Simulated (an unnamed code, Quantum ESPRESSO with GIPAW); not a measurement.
# C_Q, η_Q and the second-order shift of 43Ca in CaAlF5

A plane-wave PAW calculation (PBEsol, the unnamed code) gives this electric field gradient, in 10²¹ V/m² and Cartesian axes, at one Ca site of CaAlF5 (atom 1; CaF7; site symmetry 2):

```
     -2.0824        0.0000       -0.9301
      0.0000        2.1620        0.0000
     -0.9301        0.0000       -0.0796
```

43Ca has spin 7/2, Q = -0.0408 barn and |γ|/2π = 2.8689 MHz/T. The cell is the C2/c form of a database entry, atoms relaxed, static and at 0 K. The PAW files were made for PBE.

**Task.** Find C_Q, η_Q and ν_Q, and the shift and width of the central transition under fast MAS at 9.4 T and 16.4 T.

1. The tensor is symmetric and traceless. Its eigenvalues, ordered by size, are V_xx = 0.2857, V_yy = 2.1620 and V_zz = -2.4477.

2. η_Q = (V_xx − V_yy)/V_zz = 0.767.

3. C_Q = eQV_zz/h. One unit of 10²¹ V/m² with one barn gives 24.18 MHz, so C_Q = 24.18 × −0.0408 × −2.4477 = 2.415 MHz. A spectrum shows its size, not its sign.

4. ν_Q = 3C_Q/[2I(2I−1)] = 0.172 MHz in size, and P_Q = |C_Q|√(1 + η²/3) = 2.641 MHz.

5. The resonances lie at ν0 = 26.97 and 47.05 MHz, so ν_Q/ν0 is 0.006 at most and second order holds. The centre of gravity moves by δ_Q = −(3/40)(P_Q/ν0)² F × 10⁶ ppm, with F = [I(I+1) − 3/4]/[I²(2I−1)²] = 0.03401: -24.5 ppm at 9.4 T and -8.04 ppm at 16.4 T.

6. Summing the second-order term over orientations gives a full width of 55.7 ppm (1.5 kHz) and 18.3 ppm (0.86 kHz). In ppm both fall as 1/B²: (9.4/16.4)² = 0.329. The spinning rate must pass the static width for this shape to show cleanly.

Measured cost: 3.7 s on 4 threads of Arm Neoverse V1, shared host (unnamed code, SCF and fields at the nuclei, PBEsol, CaAlF5, 14 atoms, k-mesh 4×4×3, cutoff 420 eV).

[Banner, clock, file and message-heading lines were taken out of the pw.x and gipaw.x logs.]

[Logs are printed without paths, hosts, clocks, repeated set-up lines and the standing remarks that a program may print on its own settings, such as how far it seeks lower states.]

[Hosts, paths, dates, database ids (printed as entryN), source tags and the programs' standing remarks are cut or masked in the printed files.]

[This study's Quantum ESPRESSO runs used a patched development version (8.0dev).]
